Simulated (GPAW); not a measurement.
# Br K ELNES/XANES of CsBr (Pm-3m) from DFT, part 3 of 3

Aim: the dependence of the Br K near-edge features of CsBr (Pm-3m) on volume.

GPAW 26.7.0; X-ray absorption from dipole matrix elements to empty bands, plane-wave PAW PBE.

So far. Step 4 (Spectrum with FCH, Br atom 2): The energy difference (zero at 13514 eV) isn't read as a photon energy: for so heavy an absorber the terms left out (the hole's spin, the functional's error) amount to tens of eV or more. Step 6 (Spectrum with FCH, Br atom 2): The scaled spectrum changes by 6 % r.m.s. The highest intensity below 24 eV goes from 3.8 eV (1.70) to 3.6 eV (1.72).

The database entry behind the starting cell differs from later determinations by our own check (0.1 to 0.3 % short, probably kX units), so it need not match the best structure at ambient conditions.

## 8. Spectrum with FCH, Br atom 2

Shorter bonds are expected to push antibonding states and scattering resonances up, and longer ones down; the cell is scaled to test that.

Changed against the first core-hole run: volume scale from 1 to 1.03.

Input file xas.py:

```python
import numpy as np
from ase import Atoms
from ase.parallel import parprint, paropen
from gpaw import GPAW, PW, FermiDirac, Mixer, MixerDif, setup_paths
from gpaw.test import gen
setup_paths.insert(0, '.')
gen('Br', name='fch1s', xcname='PBE', corehole=(1, 0, 1), write_xml=True)
from gpaw.mpi import world
world.barrier()

atoms = Atoms('Cs2Br2',
    cell=[[4.3284384, 0, 4.3284384],
     [0, 4.3284384, 4.3284384],
     [-4.3284384, 0, 4.3284384]],
    scaled_positions=[[0, 0, 0],
     [0.5, 0, 0.5],
     [0.25, 0.5, 0.75],
     [0.75, 0.5, 0.25]],
    pbc=True)
atoms.calc = calc = GPAW(legacy_gpaw=True, mode=PW(430), xc='PBE', setups={2: 'fch1s'},
    kpts={'size': (4, 4, 4), 'gamma': True}, occupations=FermiDirac(0.02),
    charge=0, mixer=Mixer(0.1, 5, 50), maxiter=150,
    convergence={'density': 0.0001}, txt='scf.txt')
energy = atoms.get_potential_energy() + calc.get_reference_energy()
ef = calc.get_fermi_level()
out = dict(energy=energy, fermi=ef, forces=atoms.get_forces().tolist())
parprint(f'all-electron energy {energy:.4f} eV, Fermi level {ef:.4f} eV')
ev = np.array([[calc.get_eigenvalues(k, s) for k in range(len(calc.get_ibz_k_points()))] for s in range(calc.get_number_of_spins())])
out['homo'], out['lumo'], out['counts'] = ev[ev < ef].max(), ev[ev > ef].min(), sorted(set((ev < ef).sum((0, 2)).tolist()))
out['filled'] = (ev[:, 0] < ef).sum(1).tolist()

from ase.units import Ha
from gpaw.xas import dipole_matrix_elements
nb = int(calc.get_number_of_electrons() / 2) + 99
top, nb = nb, nb + 8 + nb // 12
nscf = calc.fixed_density(kpts={'size': (5, 5, 5), 'gamma': True}, nbands=nb,
    convergence={'bands': top, 'eigenstates': 1e-5}, maxiter=60, txt='nscf.txt')
cell = atoms.cell.array
ops = [cell.T @ U.T @ np.linalg.inv(cell.T) for U in nscf.wfs.kd.symmetry.op_scc]
filled = [16]  # bands filled in the ground state, by spin
E = np.arange(-6, 34, 0.1)
fwhm = np.interp(E, [4, 25], [2.52, 3.5])
Y, X, zero, highest = 0, 0, 1e9, 1e9
for spin in range(nscf.get_number_of_spins()):
    wfs = nscf.wfs
    A = dipole_matrix_elements(wfs.setups[2])
    eps = np.zeros((wfs.kd.nibzkpts, nb))
    d = np.zeros((3, A.shape[1], wfs.kd.nibzkpts, nb), complex)
    for kpt in wfs.kpt_u:
        if kpt.s == spin and 2 in kpt.P_ani:
            eps[kpt.k] = kpt.eps_n * Ha
            d[:, :, kpt.k] = (kpt.weight * wfs.nspins / 2) ** 0.5 * np.inner(A, kpt.P_ani[2])
    world.sum(eps)
    world.sum(d)
    T = np.einsum('amkn,bmkn->abkn', d, d.conj()).real
    T = sum(np.einsum('ai,ijkn,bj->abkn', R, T, R) for R in ops) / len(ops)
    empty = np.ones_like(eps, bool) & (np.arange(nb) >= filled[spin])
    zero, highest = min(zero, eps[empty].min()), min(highest, eps[:, top - 1].min())
    lines = [(eps, T, empty)] if spin == 0 else lines + [(eps, T, empty)]
for eps, T, empty in lines:
    f = np.einsum('aakn->akn', T).reshape(3, -1)
    x = eps.ravel() - zero
    w = np.interp(x, E, fwhm) / 2.35482
    g = np.exp(-0.5 * ((E[:, None] - x) / w) ** 2) / (w * (2 * np.pi) ** 0.5)
    Y = Y + (f * empty.ravel()) @ g.T
    X = X + (f * ~empty.ravel()) @ g.T
out.update(E=E.round(2).tolist(), xas=Y.tolist(), xes=X.tolist(), zero=zero, valid=highest - zero, nk=len(eps), nb=nb)
for i in range(0, len(E), 10):
    parprint(f'{E[i]:7.2f}', *(f'{v:10.3e}' for v in Y[:, i]))
import json
with paropen('out.json', 'w') as f:
    json.dump(out, f)
```

The run is started by

```console
OMP_NUM_THREADS=1 mpirun -n 2 gpaw python xas.py
```

Numbers of over 12 decimals in the logs are rounded to 6 here.

The program printed:

```text
Input parameters:
  convergence: {density: 0.0001}
  kpts: {gamma: True,
         size: (4, 4, 4)}
  maxiter: 150
  mixer: {backend: pulay,
          beta: 0.1,
          method: separate,
          nmaxold: 5,
          weight: 50}
  mode: {ecut: 430.0,
         name: pw}
  occupations: {fixmagmom: False,
                name: fermi-dirac,
                width: 0.02}
  setups: {2: fch1s}
  xc: PBE

Initialize ...

[...]
*p    :     0.280072
*d    :     0.000000
--------------------------------

Diagonalizing with gridspacing h=0.050

state   all-electron     PAW
-------------------------------
4s:      -1.228666    -1.229545
4p:      -0.719928    -0.720459
*d:                   -0.136711
*f:                   -0.017087
-------------------------------
all-electron energy -551909.3666 eV, Fermi level 3.9673 eV
[...]
32.00  6.138e-08  6.138e-08  6.138e-08
  33.00  6.075e-08  6.075e-08  6.075e-08
[key lines of the parts left out:]
Converged after 17 iterations.
Dipole moment: (-0.802149, -0.000000, 0.000000) |e|*Ang
Free energy:    -26.960155
Fermi level: 3.96732
```

It took 51 s on 2 MPI ranks of Arm Neoverse V2, shared host; peak memory 0.27 GiB; 1.7 min of CPU time.

| E (eV) | first run | this run |
| --- | --- | --- |
| -2.0 | 0.00 | 0.00 |
| -1.0 | 0.02 | 0.02 |
| 0.0 | 0.12 | 0.11 |
| 1.0 | 0.42 | 0.40 |
| 2.0 | 0.95 | 0.93 |
| 3.0 | 1.53 | 1.52 |
| 4.0 | 1.67 | 1.66 |
| 5.0 | 1.20 | 1.18 |
| 6.0 | 0.72 | 0.70 |
| 7.0 | 0.64 | 0.64 |
| 8.0 | 0.76 | 0.76 |
| 9.0 | 0.82 | 0.81 |
| 10.0 | 0.87 | 0.87 |
| 11.0 | 0.93 | 0.93 |
| 12.0 | 0.96 | 0.98 |
| 13.0 | 1.02 | 1.05 |
| 14.0 | 1.13 | 1.18 |
| 15.0 | 1.23 | 1.27 |
| 16.0 | 1.24 | 1.24 |
| 17.0 | 1.16 | 1.14 |
| 18.0 | 1.07 | 1.05 |
| 19.0 | 1.02 | 1.02 |
| 20.0 | 1.01 | 1.01 |
| 21.0 | 1.03 | 1.05 |
| 22.0 | 1.10 | 1.12 |
| 23.0 | 1.17 | 1.19 |
| 24.0 | 1.19 | 1.20 |
| 25.0 | 1.18 | 1.20 |
| 26.0 | 1.18 | 1.22 |
| 27.0 | 1.23 | 1.28 |
| 28.0 | 1.28 | 1.29 |
| 29.0 | 1.26 | 1.20 |
| 30.0 | 1.14 | 1.06 |

The scaled spectrum changes by 2 % r.m.s. The highest intensity below 24 eV stays at 3.8 eV.

The photon energy of the zero moves by -0.11 eV.

## 9. Supercell without a hole, the energy reference

The cell changes for the next run, so it gets a reference energy of its own.

The cell differs from the one that the last finished run ended in (a 6.121 → 6.238 Å, b 6.121 → 6.238 Å, c 6.121 → 6.238 Å).

Input file scf.py:

```python
import numpy as np
from ase import Atoms
from ase.parallel import parprint, paropen
from gpaw import GPAW, PW, FermiDirac, Mixer, MixerDif, setup_paths
from gpaw.test import gen
setup_paths.insert(0, '.')
gen('Br', name='nch1s', xcname='PBE', corehole=(1, 0, 0), write_xml=True)
from gpaw.mpi import world
world.barrier()

atoms = Atoms('Cs2Br2',
    cell=[[4.41090461, 0, 4.41090461],
     [0, 4.41090461, 4.41090461],
     [-4.41090461, 0, 4.41090461]],
    scaled_positions=[[0, 0, 0],
     [0.5, 0, 0.5],
     [0.25, 0.5, 0.75],
     [0.75, 0.5, 0.25]],
    pbc=True)
atoms.calc = calc = GPAW(legacy_gpaw=True, mode=PW(430), xc='PBE', setups={2: 'nch1s'},
    kpts={'size': (4, 4, 4), 'gamma': True}, occupations=FermiDirac(0.02),
    charge=0, mixer=Mixer(0.1, 5, 50), maxiter=150,
    convergence={'density': 0.0001}, txt='scf.txt')
energy = atoms.get_potential_energy() + calc.get_reference_energy()
ef = calc.get_fermi_level()
out = dict(energy=energy, fermi=ef, forces=atoms.get_forces().tolist())
parprint(f'all-electron energy {energy:.4f} eV, Fermi level {ef:.4f} eV')
ev = np.array([[calc.get_eigenvalues(k, s) for k in range(len(calc.get_ibz_k_points()))] for s in range(calc.get_number_of_spins())])
out['homo'], out['lumo'], out['counts'] = ev[ev < ef].max(), ev[ev > ef].min(), sorted(set((ev < ef).sum((0, 2)).tolist()))
out['filled'] = (ev[:, 0] < ef).sum(1).tolist()
import json
with paropen('out.json', 'w') as f:
    json.dump(out, f)
```

The run is started by

```console
OMP_NUM_THREADS=1 mpirun -n 2 gpaw python scf.py
```

The program printed:

```text
Input parameters:
  convergence: {density: 0.0001}
  kpts: {gamma: True,
         size: (4, 4, 4)}
  maxiter: 150
  mixer: {backend: pulay,
          beta: 0.1,
          method: separate,
          nmaxold: 5,
          weight: 50}
  mode: {ecut: 430.0,
         name: pw}
  occupations: {fixmagmom: False,
                name: fermi-dirac,
                width: 0.02}
  setups: {2: nch1s}
  xc: PBE

Initialize ...

[...]
4s(2) :    -0.739423     1.281786
*s    :     0.260577
4p(5) :    -0.288869     1.012387
*p    :     0.711131
*d    :     0.000000
--------------------------------

Diagonalizing with gridspacing h=0.050

state   all-electron     PAW
-------------------------------
4s:      -0.739423    -0.739830
4p:      -0.288869    -0.289260
*d:                    0.042394
*f:                    0.074501
-------------------------------
all-electron energy -565416.6112 eV, Fermi level 3.2187 eV
[key lines of the parts left out:]
Converged after 15 iterations.
Dipole moment: (-0.000000, -0.000000, -0.000000) |e|*Ang
Free energy:    -11.961908
Fermi level: 3.21869
```

Wall time 8.3 s (2 MPI ranks); peak memory 0.2 GiB; 16 s of CPU time.

Reference energy: -565416.611 eV with the cores included.

## 10. Spectrum with FCH, Br atom 2

Shorter bonds are expected to push antibonding states and scattering resonances up, and longer ones down; the cell is scaled to test that.

Changed against the first core-hole run: volume scale from 1 to 1.09.

xas.py: that of step 8 with these lines changed.

```diff
@@ -11,5 +11,5 @@
 atoms = Atoms('Cs2Br2',
-    cell=[[4.3284384, 0, 4.3284384],
-     [0, 4.3284384, 4.3284384],
-     [-4.3284384, 0, 4.3284384]],
+    cell=[[4.41090461, 0, 4.41090461],
+     [0, 4.41090461, 4.41090461],
+     [-4.41090461, 0, 4.41090461]],
     scaled_positions=[[0, 0, 0],
@@ -33,5 +33,5 @@
 from gpaw.xas import dipole_matrix_elements
-nb = int(calc.get_number_of_electrons() / 2) + 99
+nb = int(calc.get_number_of_electrons() / 2) + 105
 top, nb = nb, nb + 8 + nb // 12
-nscf = calc.fixed_density(kpts={'size': (5, 5, 5), 'gamma': True}, nbands=nb,
+nscf = calc.fixed_density(kpts={'size': (4, 4, 4), 'gamma': True}, nbands=nb,
     convergence={'bands': top, 'eigenstates': 1e-5}, maxiter=60, txt='nscf.txt')
```

The run is started by

```console
OMP_NUM_THREADS=1 mpirun -n 2 gpaw python xas.py
```

The program printed:

```text
Input parameters:
  convergence: {density: 0.0001}
  kpts: {gamma: True,
         size: (4, 4, 4)}
  maxiter: 150
  mixer: {backend: pulay,
          beta: 0.1,
          method: separate,
          nmaxold: 5,
          weight: 50}
  mode: {ecut: 430.0,
         name: pw}
  occupations: {fixmagmom: False,
                name: fermi-dirac,
                width: 0.02}
  setups: {2: fch1s}
  xc: PBE

Initialize ...

[...]
*p    :     0.280072
*d    :     0.000000
--------------------------------

Diagonalizing with gridspacing h=0.050

state   all-electron     PAW
-------------------------------
4s:      -1.228666    -1.229545
4p:      -0.719928    -0.720459
*d:                   -0.136711
*f:                   -0.017087
-------------------------------
all-electron energy -551908.9988 eV, Fermi level 3.4532 eV
[...]
32.00  6.251e-08  6.251e-08  6.251e-08
  33.00  6.219e-08  6.219e-08  6.219e-08
[key lines of the parts left out:]
Converged after 18 iterations.
Dipole moment: (-0.852190, -0.000000, -0.000000) |e|*Ang
Free energy:    -26.592347
Fermi level: 3.45323
```

Wall time 46 s (2 MPI ranks); peak memory 0.27 GiB; 92 s of CPU time.

```
E (eV)  first run  this run
  -2.0       0.00      0.00
  -1.0       0.02      0.02
   0.0       0.12      0.11
   1.0       0.42      0.39
   2.0       0.95      0.91
   3.0       1.53      1.49
   4.0       1.67      1.62
   5.0       1.20      1.12
   6.0       0.72      0.67
   7.0       0.64      0.64
   8.0       0.76      0.74
   9.0       0.82      0.81
  10.0       0.87      0.87
  11.0       0.93      0.94
  12.0       0.96      1.02
  13.0       1.02      1.14
  14.0       1.13      1.28
  15.0       1.23      1.32
  16.0       1.24      1.21
  17.0       1.16      1.10
  18.0       1.07      1.05
  19.0       1.02      1.02
  20.0       1.01      1.02
  21.0       1.03      1.10
  22.0       1.10      1.19
  23.0       1.17      1.22
  24.0       1.19      1.21
  25.0       1.18      1.25
  26.0       1.18      1.31
  27.0       1.23      1.30
  28.0       1.28      1.18
  29.0       1.26      1.03
  30.0       1.14      0.95
```

This run also has another mesh (4×4×4 against 5×5×5), so the 7 % r.m.s. difference can't be laid on the changed setting alone. The highest intensity below 24 eV goes from 3.8 eV (1.70) to 3.6 eV (1.66).

The photon energy of the zero moves by -0.31 eV.

## 11. The volumes side by side

```csv
volume,nearest distance (Å),shift of the zero (eV),maximum 1 (eV above own zero),maximum 2 (eV above own zero)
0.91,3.597,+0.40,3.6,16.6
1,3.712,+0.00,3.8,15.6
1.03,3.749,-0.11,3.8,15.4
1.09,3.820,-0.31,3.6,14.8
```

The curves, each shifted by its zero's change so that they share one photon-energy axis, counted from the zero at V × 1:

```csv
E (eV),V × 0.91,V × 1,V × 1.03,V × 1.09
-2.0,0.00,0.00,0.00,0.00
-1.0,0.01,0.02,0.02,0.03
0.0,0.08,0.12,0.13,0.17
1.0,0.31,0.42,0.45,0.52
2.0,0.77,0.95,1.00,1.10
3.0,1.37,1.53,1.56,1.60
4.0,1.72,1.67,1.63,1.51
5.0,1.46,1.20,1.11,0.94
6.0,0.94,0.72,0.68,0.62
7.0,0.66,0.64,0.65,0.67
8.0,0.72,0.76,0.77,0.77
9.0,0.82,0.82,0.82,0.83
10.0,0.87,0.87,0.88,0.89
11.0,0.93,0.93,0.94,0.96
12.0,0.96,0.96,0.98,1.06
13.0,0.95,1.02,1.07,1.19
14.0,0.97,1.13,1.19,1.31
15.0,1.05,1.23,1.27,1.30
16.0,1.14,1.24,1.24,1.17
17.0,1.18,1.16,1.13,1.08
18.0,1.14,1.07,1.05,1.04
19.0,1.06,1.02,1.01,1.01
20.0,1.00,1.01,1.01,1.04
21.0,0.99,1.03,1.06,1.13
22.0,1.00,1.10,1.13,1.21
23.0,1.06,1.17,1.19,1.22
24.0,1.13,1.19,1.20,1.22
25.0,1.16,1.18,1.20,1.27
26.0,1.16,1.18,1.23,1.32
27.0,1.12,1.23,1.28,1.27
28.0,1.12,1.28,1.28,1.13
29.0,1.17,1.26,1.19,0.99
30.0,1.25,1.14,1.05,0.94
```

## 12. Summary of results

* absorber and edge: Br K, atom 2 of the ground-state input (counted from 1)
* surroundings: 8 Cs at 3.71 Å (cubic, site symmetry m-3m)
* highest intensity below 24 eV: 3.8 eV above the zero, height 1.70

From V × 0.91 to V × 1.09 the nearest distance grows by 0.223 Å and the zero moves by -0.71 eV. Above their own zero, the maxima move from 3.6 to 3.6 eV and from 16.6 to 14.8 eV. The one highest in energy moves most, in the direction that the rule ΔE·R² ≈ constant for scattering resonances gives. The meshes differ between volumes, which adds to the changes. The Br K edge of atom 2, with 8 Cs at 3.71 Å (cubic, site symmetry m-3m), has its highest intensity of the first 24 eV at 3.8 eV above the zero, 1.7 times the mean level of the first 20 eV (Gaussian full width 2.52 eV up to 4 eV, rising linearly to 3.5 eV at 25 eV). The script folds with a Gaussian, whereas the core hole's own line is a Lorentzian, so the onset is too steep and the first peak too high. The holes are only 6.1 Å apart, so the shape is probably not converged with cell size; no larger cell was run here. Lifetime broadening is put in by hand, and intensities beyond about 20 eV depend on it and on the partial waves. The structure is a published determination, not relaxed.

[Banner, clock and machine lines of the logs are left out without a mark of their own.]

[Logs are printed without paths, hosts, clocks, repeated set-up lines and the standing remarks that a program may print on its own settings, such as how far it seeks lower states.]

[Hosts, paths, dates, database ids (printed as entryN), source tags and the programs' standing remarks are cut or masked in the printed files.]

[Lists of maxima count a maximum above −3 eV only where it reaches 4 % of the highest in the window and stands out from its surroundings by 2 % of it (1.5 % where it reaches 55 %); shoulders and weaker maxima are passed over, and of the rest the first, up to two pre-edge ones and the few strongest are named.]
